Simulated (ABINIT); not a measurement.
PtSe2 (P-3m1), treated twice.

```
Pt Se
1.0
     3.71731    0.00000    0.00000
    -1.85865    3.21928    0.00000
     0.00000    0.00000    5.82007
Pt Se
1 2
Direct
  0.00000 0.00000 0.00000
  0.66667 0.33333 0.77461
  0.33333 0.66667 0.22539
```

The cell and positions are those that the Materials Project relaxed with its own functionals (PBE, PBE+U or r2SCAN), kept fixed. Spin-orbit coupling is left out unless a run names it.

The first (ABINIT, G0W0 on PBE, norm-conserving files, 3×3×2 mesh, 215 bands, screening to 163.3 eV, Godby-Needs plasmon pole) moved the gap on the mesh from 0.74 eV to 1.54 eV.

**Question.** What gap does the second give (ABINIT, evGW0 on PBE, norm-conserving files, 3×3×2 mesh, 215 bands, screening to 163.3 eV, Godby-Needs plasmon pole, carried to self-consistency)?

1.61 eV, that is +0.07 eV from the first. Updating the levels in G widens the gap a little.

A denser mesh or path gives a starting gap of 0.60 eV: the GW mesh misses a band edge, so its gaps are not the fundamental one.

The 3×3×2 mesh is coarse for this cell, which bears on the long-range parts of exchange and screening.

Measured cost of this study's runs, whether or not they are used above (ABINIT, PBE, PtSe2, 3 atoms, cutoff 48 Ha), all on 4 MPI ranks of Arm Neoverse V1, shared host:

| run | k-mesh | bands | screening cutoff | frequencies | runs | wall time |
| --- | --- | --- | --- | --- | --- | --- |
| SCF | 6×6×4 | – | – | – | 1 | 2 min |
| states at fixed density | 3×3×2 | 235 | – | – | 1 | 3.8 min |
| screening | 3×3×2 | 215 | 6 Ha | plasmon pole | 1 | 1.9 min |
| G0W0 self-energy | 3×3×2 | 215 | 6 Ha | plasmon pole | 1 | 34 s |
| evGW0 self-energy, one cycle | 3×3×2 | 215 | 6 Ha | plasmon pole | 4 | 3.6 to 3.7 min each |

Each time is that of one step. Some steps read the files of earlier runs, which need not all be listed here.

[Paths, hosts, dates, memory and timing lines, banners, echoed tables and standing remarks are left out of the program output.]

[Logs are printed without paths, hosts, clocks, repeated set-up lines and the standing remarks that a program may print on its own settings, such as how far it seeks lower states.]

[Runs of the session that timed out or met a known fault of the program may be left out.]

[Hosts, paths, dates, database ids (printed as entryN), source tags and the programs' standing remarks are cut or masked in the printed files.]

[G0W0 gaps are taken among the corrected bands and points alone; a level outside them can change the order at an edge.]

[Where the unnamed code stands beside ABINIT at settings called matched, ABINIT's density can come from a denser mesh and the files from another edition; pairs whose starting gaps differed by over 0.03 eV were left out, so agreement reads better than it is.]
